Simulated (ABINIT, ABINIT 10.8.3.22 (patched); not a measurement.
# CaS (Oldhamite): RPA correlation energy against the basis

How does the RPA correlation energy of CaS (Oldhamite) approach its basis limit?

Program: ABINIT 10.8.3.22 (patched build). Level of theory: LDA and many-body steps on it, plane waves. Results are calculated unless marked as measured.

The database entry behind the starting cell differs from later determinations by our own check (0.1 to 0.3 % short, probably kX units), so it need not match the best structure at ambient conditions.

### 1. Set-up

Symmetry: Fm-3m, No. 225, cubic system. The conventional cell has a = 5.686 Å, b = 5.686 Å, c = 5.686 Å, α = 90.00°, β = 90.00°, γ = 90.00°. Ca has 6 S at 2.84 Å nearest. S has 6 Ca at 2.84 Å nearest. Farther neighbours and most contacts between anions are not listed.

Coordinates:

```cif
data_structure
_symmetry_space_group_name_H-M 'Fm-3m'
_symmetry_Int_Tables_number 225
_cell_length_a 5.6860
_cell_length_b 5.6860
_cell_length_c 5.6860
_cell_angle_alpha 90.000
_cell_angle_beta 90.000
_cell_angle_gamma 90.000
_cell_volume 183.83
loop_
_atom_site_label
_atom_site_type_symbol
_atom_site_symmetry_multiplicity
_atom_site_Wyckoff_symbol
_atom_site_fract_x
_atom_site_fract_y
_atom_site_fract_z
_atom_site_occupancy
Ca1 Ca 4 a 0.00000 0.00000 0.00000 1
S1 S 4 b 0.50000 0.00000 0.00000 1
```

The cell and positions come from the Crystallography Open Database and are kept as given unless a step says otherwise.

### 2. Empty states on the mesh, 4×4×4 mesh, 217 bands

This step: ABINIT 10.8.3.22 (patched build); DFT, LDA, plane waves, norm-conserving pseudopotentials.

The sums over transitions need many empty states on a uniform mesh; this step solves for them.

run.abi reads:

```
acell 3*1.0 Angstrom
rprim 
  -0.000000000000 2.843000000000 2.843000000000
  2.843000000000 -0.000000000000 2.843000000000
  2.843000000000 2.843000000000 -0.000000000000
ntypat 2
znucl 20 16
natom 2
typat 1 2
xred 
  0.000000000000 0.000000000000 0.000000000000
  0.500000000000 0.500000000000 0.500000000000
pp_dirpath "pseudos"
pseudos "Ca.upf, S.upf"
ecut 30
ngkpt 4 4 4
nshiftk 1
shiftk 0 0 0
kptopt 1
chksymbreak 0
iscf -2
irdden 1
istwfk *1
nband 217
nbdbuf 18
tolwfr 1e-09
nstep 60
prtvol 0
indata_prefix "in"
outdata_prefix "out"
tmpdata_prefix "tmp"
```

Started as:

```console
$ abinit run.abi > log
```

Numbers of over 12 decimals in the logs are rounded to 6 here.

The log of the run:

```text
.Version 10.8.3.22 of ABINIT. v10.8.2 released Aug 2026.

 Symmetries : space group Fm -3 m (#225); Bravais cF (face-center cubic)
[... echo of the input left out ...]
== DATASET  1 ==================================================================
-   mpi_nproc: 1, omp_nthreads: -1 (-1 if OMP is not activated)

--- !DatasetInfo
iteration_state: {dtset: 1, }
dimensions: {natom: 2, nkpt: 8, mband: 217, nsppol: 1, nspinor: 1, nspden: 1, mpw: 2468, }
cutoff_energies: {ecut:  30.0, pawecutdg:  -1.0, }
electrons: {nelect:   1.60000000E+01, charge:   0.00000000E+00, occopt:   1.00000000E+00, tsmear:   1.00000000E-02, }

 Real(R)+Recip(G) space primitive vectors, cartesian coordinates (Bohr,Bohr^-1):
 R(1)=  0.0000000  5.3724914  5.3724914  G(1)= -0.0930667  0.0930667  0.0930667
 R(2)=  5.3724914  0.0000000  5.3724914  G(2)=  0.0930667 -0.0930667  0.0930667
 R(3)=  5.3724914  5.3724914  0.0000000  G(3)=  0.0930667  0.0930667 -0.0930667
 Unit cell volume ucvol=  3.1013957E+02 bohr^3
 Angles (23,13,12)=  6.00000000E+01  6.00000000E+01  6.00000000E+01 degrees

 getcut: wavevector=  0.0000  0.0000  0.0000  ngfft=  40  40  40
         ecut(hartree)=     30.000   => boxcut(ratio)=   2.13522

--- Pseudopotential description ------------------------------------------------
- Ca Generated using ONCVPSP code by D. R. Hamann
- 20.00000  10.00000  180309                  znucl, zion, pspdat
12 -1012 2 -1 1724                            pspcod,pspxc,lmax,lloc,mmax
     nproj     2     2     2
  pspatm : epsatm=   12.51424511
         --- l  ekb(1:nproj) -->
             0   10.026170    0.975458
             1    2.942990    0.445396
             2   -3.490458   -1.115963
 pspatm: atomic psp has been read  and splines computed

- S Generated using ONCVPSP code by D. R. Hamann
- 16.00000   6.00000  180309                  znucl, zion, pspdat
12 -1012 2 -1 1132                            pspcod,pspxc,lmax,lloc,mmax
     nproj     2     2     2
  pspatm : epsatm=    8.64647033
         --- l  ekb(1:nproj) -->
[...]
pspatm: atomic psp has been read  and splines computed

--------------------------------------------------------------------------------

================================================================================
 prteigrs : about to open file out_EIG
 Non-SCF case, kpt    1 (  0.00000  0.00000  0.00000), residuals and eigenvalues=
  1.03E-10  2.84E-11  3.90E-11  1.96E-10  2.08E-10  1.28E-10  1.55E-10  2.97E-10
  3.62E-10  2.77E-10  4.93E-10  9.50E-10  3.60E-11  7.44E-10  6.85E-10  1.09E-10
  4.49E-10  7.86E-10  5.62E-11  5.52E-11  1.83E-10  2.78E-10  5.77E-10  2.88E-10
[...]
1.70E-03
 -1.2798E+00 -5.8954E-01 -5.8954E-01 -5.8954E-01 -2.6881E-01  1.4713E-01
  1.4713E-01  1.4713E-01  2.9054E-01  2.9281E-01  2.9281E-01  2.9281E-01
  3.1628E-01  3.1628E-01  5.3827E-01  6.2585E-01  6.2585E-01  6.2585E-01
[...]
5.5881E+00  5.5881E+00  5.5881E+00  5.5936E+00  5.5936E+00  5.6585E+00
  5.6807E+00  5.6807E+00  5.6815E+00  5.7018E+00  5.7070E+00  5.7072E+00
  5.7274E+00
 prteigrs : prtvol=0 or 1, do not print more k-points.

--- !ResultsGS
iteration_state: {dtset: 1, }
comment   : Summary of ground state results
lattice_vectors:
- [ -0.0000000,   5.3724914,   5.3724914, ]
- [  5.3724914,  -0.0000000,   5.3724914, ]
- [  5.3724914,   5.3724914,  -0.0000000, ]
lattice_lengths: [   7.59785,    7.59785,    7.59785, ]
lattice_angles: [ 60.000,  60.000,  60.000, ] # degrees, (23, 13, 12)
lattice_volume:   3.1013957E+02
convergence: {deltae:  0.000E+00, res2:  0.000E+00, residm:  9.928E-10, diffor:  0.000E+00, }
etotal    :  -4.98985198E+01
entropy   :   0.00000000E+00
fermie    :   1.47128913E-01
cartesian_stress_tensor: null
pressure_GPa: null
xred      :
- [  0.0000E+00,   0.0000E+00,   0.0000E+00, Ca]
- [  5.0000E-01,   5.0000E-01,   5.0000E-01,  S]
cartesian_forces: null
force_length_stats: {min: null, max: null, mean: null, }

 Integrated electronic density in atomic spheres:
 ------------------------------------------------
 Atom  Sphere_radius  Integrated_density
[...]
================================================================================

 ----iterations are completed or convergence reached----

 Mean square residual over all n,k,spin=   37.457E-11; max=  99.284E-11
 reduced coordinates (array xred) for    2 atoms
       0.000000000000      0.000000000000      0.000000000000
       0.500000000000      0.500000000000      0.500000000000

 cartesian coordinates (angstrom) at end:
    1      0.000000     0.000000     0.000000
    2      2.843000     2.843000     2.843000
 length scales=  1.889726125908  1.889726125908  1.889726125908 bohr
              =  1.000000000000  1.000000000000  1.000000000000 angstroms
 prteigrs : about to open file out_EIG
 Eigenvalues (hartree) for nkpt=   8  k points:
 kpt#   1, nband=217, wtk=  0.01563, kpt=  0.0000  0.0000  0.0000 (reduced coord)
[...]
5.49248    5.57588    5.57588    5.57588    5.58814    5.58814    5.58815    5.59361
   5.59361    5.65853    5.68070    5.68072    5.68148    5.70175    5.70696    5.70719
   5.72745
 prteigrs : prtvol=0 or 1, do not print more k-points.

== END DATASET(S) ==============================================================
================================================================================

 -outvars: echo values of variables after computation  --------
            nband         217
             nkpt           8
          spgroup         225
 [... the other variables as echoed above ...]

 Calculation completed.
```

The job ended after 2.9 min (1 MPI rank of Arm Neoverse V1, shared host; peak memory 0.13 GiB).

This step gave:

```yaml
gap: 2.141 eV
k_of_the_valence_top: 0, 0, 0
k_of_the_conduction_bottom: 0.5, 0.5, 0
least_direct_gap: 2.965 eV
k_points_computed: 8
lowest_point_of_the_top_converged_band_above_the_valence_top: 136.0485 eV
```

On this mesh the gap is 2.141 eV.

The density comes from a self-consistent run that is not shown.

### 3. RPA energy: 4×4×4 mesh, 39 bands, screening to 54.4 eV

The RPA dielectric matrix is built and inverted for each q.

This step: RPA screening on LDA, plane waves, norm-conserving pseudopotentials.

run.abi: that of step 2 with these lines changed.

```diff
@@ -20,10 +20,15 @@
 chksymbreak 0
-iscf -2
-irdden 1
 istwfk *1
-nband 217
-nbdbuf 18
-tolwfr 1e-09
-nstep 60
-prtvol 0
+occopt 1
+irdwfk 1
+optdriver 3
+nband 39
+ecuteps 2
+inclvkb 2
+awtr 1
+symchi 1
+gwcalctyp 1
+nfreqre 0
+nfreqim 8
+gwrpacorr 1
 indata_prefix "in"
```

Started as:

```console
$ abinit run.abi > log
```

The log of the run:

```text
.Version 10.8.3.22 of ABINIT. v10.8.2 released Aug 2026.

 Symmetries : space group Fm -3 m (#225); Bravais cF (face-center cubic)
[... echo of the input left out ...]
== DATASET  1 ==================================================================
-   mpi_nproc: 1, omp_nthreads: -1 (-1 if OMP is not activated)

--- !DatasetInfo
iteration_state: {dtset: 1, }
dimensions: {natom: 2, nkpt: 8, mband: 39, nsppol: 1, nspinor: 1, nspden: 1, mpw: 2468, }
cutoff_energies: {ecut:  30.0, pawecutdg:  -1.0, }
electrons: {nelect:   1.60000000E+01, charge:   0.00000000E+00, occopt:   1.00000000E+00, tsmear:   1.00000000E-02, }

 SCREENING: Calculation of the susceptibility and dielectric matrices

 Based on a program developped by R.W. Godby, V. Olevano, G. Onida, and L. Reining.
 Incorporated in ABINIT by V. Olevano, G.-M. Rignanese, and M. Torrent.
.Using double precision arithmetic ; gwpc =  8

[... cell and pseudopotentials left out ...]
--------------------------------------------------------------------------------

 ==== K-mesh for the wavefunctions ====
 Number of points in the irreducible wedge :     8
[... list of points left out ...]
 Together with 48 symmetry operations and time-reversal symmetry
 yields    64 points in the full Brillouin Zone.

 ==== Q-mesh for the screening function ====
 Number of points in the irreducible wedge :     8
[... list of points left out ...]
 Together with 48 symmetry operations and time-reversal symmetry
 yields    64 points in the full Brillouin Zone.

 setmesh: FFT mesh size selected  =    24x   24x   24
          total number of points  =        13824

 vcoul_init : cutoff-mode = AUXILIARY_FUNCTION
 q-points for optical limit:   1
     1)      0.000010    0.000020    0.000030

- screening: taking advantage of time-reversal symmetry
- Maximum band index for partially occupied states nbvw = 8
- Remaining bands to be divided among processors   nbcw = 31
- Number of bands treated by each node ~31

 Number of electrons calculated from density =   16.0000; Expected =   16.0000
 average of density, n =  0.051590
 r_s =    1.6664
 omega_plasma =   21.9097 [eV]

 calculating chi0 at frequencies [eV] :
  1    0.000000E+00    0.000000E+00
  2    0.000000E+00    1.343289E+03
  3    0.000000E+00    2.404413E+02
[...]
8    0.000000E+00    3.079585E+00
  9    0.000000E+00    5.512287E-01

--------------------------------------------------------------------------------
  q-point number  1        q = ( 0.000000, 0.000000, 0.000000) [r.l.u.]
--------------------------------------------------------------------------------
[... chi0 elements left out ...]
  [... further frequencies ...]

 For q-point:  0.000010 0.000020 0.000030
  dielectric constant =   5.4299
  dielectric constant without local fields =   6.3208

  Average fulfillment of the sum rule on Im[epsilon] for q-point    1 :     53.48  [%]
[... wings left out ...]
  q-point number  2        q = ( 0.250000, 0.000000, 0.000000) [r.l.u.]
--------------------------------------------------------------------------------
[... chi0 elements left out ...]
  [... further frequencies ...]

  Average fulfillment of the sum rule on Im[epsilon] for q-point    2 :     69.89  [%]

 [... 6 further q-points ...]
```

Elapsed: 12 s, on 1 MPI rank; peak memory 0.14 GiB.

Numbers from this step:

```
ε∞ with local fields, on this mesh, along the program's q direction : 5.430
the same without local fields                                       : 6.321
plasma frequency                                                    : 21.91 eV
plane waves in the screening matrix                                 : 51
RPA correlation energy                                              : -11.36 eV
```

Local fields lower ε∞ by 14 %. On a Γ-centred mesh this coarse the value itself is usually too large, while a short band sum pulls it down.

### 4. RPA energy: 4×4×4 mesh, 75 bands, screening to 89.8 eV

run.abi: that of step 3 with these lines changed.

```diff
@@ -24,4 +24,4 @@
 optdriver 3
-nband 39
-ecuteps 2
+nband 75
+ecuteps 3.3
 inclvkb 2
```

Started as:

```console
$ abinit run.abi > log
```

The log of the run:

```text
.Version 10.8.3.22 of ABINIT. v10.8.2 released Aug 2026.

 Symmetries : space group Fm -3 m (#225); Bravais cF (face-center cubic)
[... echo of the input left out ...]
== DATASET  1 ==================================================================
-   mpi_nproc: 1, omp_nthreads: -1 (-1 if OMP is not activated)

--- !DatasetInfo
iteration_state: {dtset: 1, }
dimensions: {natom: 2, nkpt: 8, mband: 75, nsppol: 1, nspinor: 1, nspden: 1, mpw: 2468, }
cutoff_energies: {ecut:  30.0, pawecutdg:  -1.0, }
electrons: {nelect:   1.60000000E+01, charge:   0.00000000E+00, occopt:   1.00000000E+00, tsmear:   1.00000000E-02, }

 SCREENING: Calculation of the susceptibility and dielectric matrices

 Based on a program developped by R.W. Godby, V. Olevano, G. Onida, and L. Reining.
 Incorporated in ABINIT by V. Olevano, G.-M. Rignanese, and M. Torrent.
.Using double precision arithmetic ; gwpc =  8

[... cell and pseudopotentials left out ...]
--------------------------------------------------------------------------------

 ==== K-mesh for the wavefunctions ====
 Number of points in the irreducible wedge :     8
[...]
- Number of bands treated by each node ~67

 Number of electrons calculated from density =   16.0000; Expected =   16.0000
 average of density, n =  0.051590
 r_s =    1.6664
 omega_plasma =   21.9097 [eV]

 calculating chi0 at frequencies [eV] :
  1    0.000000E+00    0.000000E+00
  2    0.000000E+00    1.343289E+03
  3    0.000000E+00    2.404413E+02
[...]
8    0.000000E+00    3.079585E+00
  9    0.000000E+00    5.512287E-01

--------------------------------------------------------------------------------
  q-point number  1        q = ( 0.000000, 0.000000, 0.000000) [r.l.u.]
--------------------------------------------------------------------------------
[... chi0 elements left out ...]
  [... further frequencies ...]

 For q-point:  0.000010 0.000020 0.000030
  dielectric constant =   5.4259
  dielectric constant without local fields =   6.3251

  Average fulfillment of the sum rule on Im[epsilon] for q-point    1 :     68.88  [%]
[... wings left out ...]
  q-point number  2        q = ( 0.250000, 0.000000, 0.000000) [r.l.u.]
--------------------------------------------------------------------------------
[... chi0 elements left out ...]
  [... further frequencies ...]

  Average fulfillment of the sum rule on Im[epsilon] for q-point    2 :     76.99  [%]

 [... 6 further q-points ...]
```

Wall time 33 s (1 MPI rank); peak memory 0.23 GiB.

Numbers from this step:

| Property | Result |
| --- | --- |
| ε∞ with local fields, on this mesh, along the program's q direction | 5.426 |
| the same without local fields | 6.325 |
| plasma frequency | 21.91 eV |
| plane waves in the screening matrix | 89 |
| RPA correlation energy | -15.30 eV |

[end of part 1 of 2]

[Paths, hosts, dates, memory and timing lines, banners, echoed tables and standing remarks are left out of the program output.]

[Logs are printed without paths, hosts, clocks, repeated set-up lines and the standing remarks that a program may print on its own settings, such as how far it seeks lower states.]

[Runs of the session that timed out or met a known fault of the program may be left out.]

[Hosts, paths, dates, database ids (printed as entryN), source tags and the programs' standing remarks are cut or masked in the printed files.]

[G0W0 gaps are taken among the corrected bands and points alone; a level outside them can change the order at an edge.]

[Where the unnamed code stands beside ABINIT at settings called matched, ABINIT's density can come from a denser mesh and the files from another edition; pairs whose starting gaps differed by over 0.03 eV were left out, so agreement reads better than it is.]
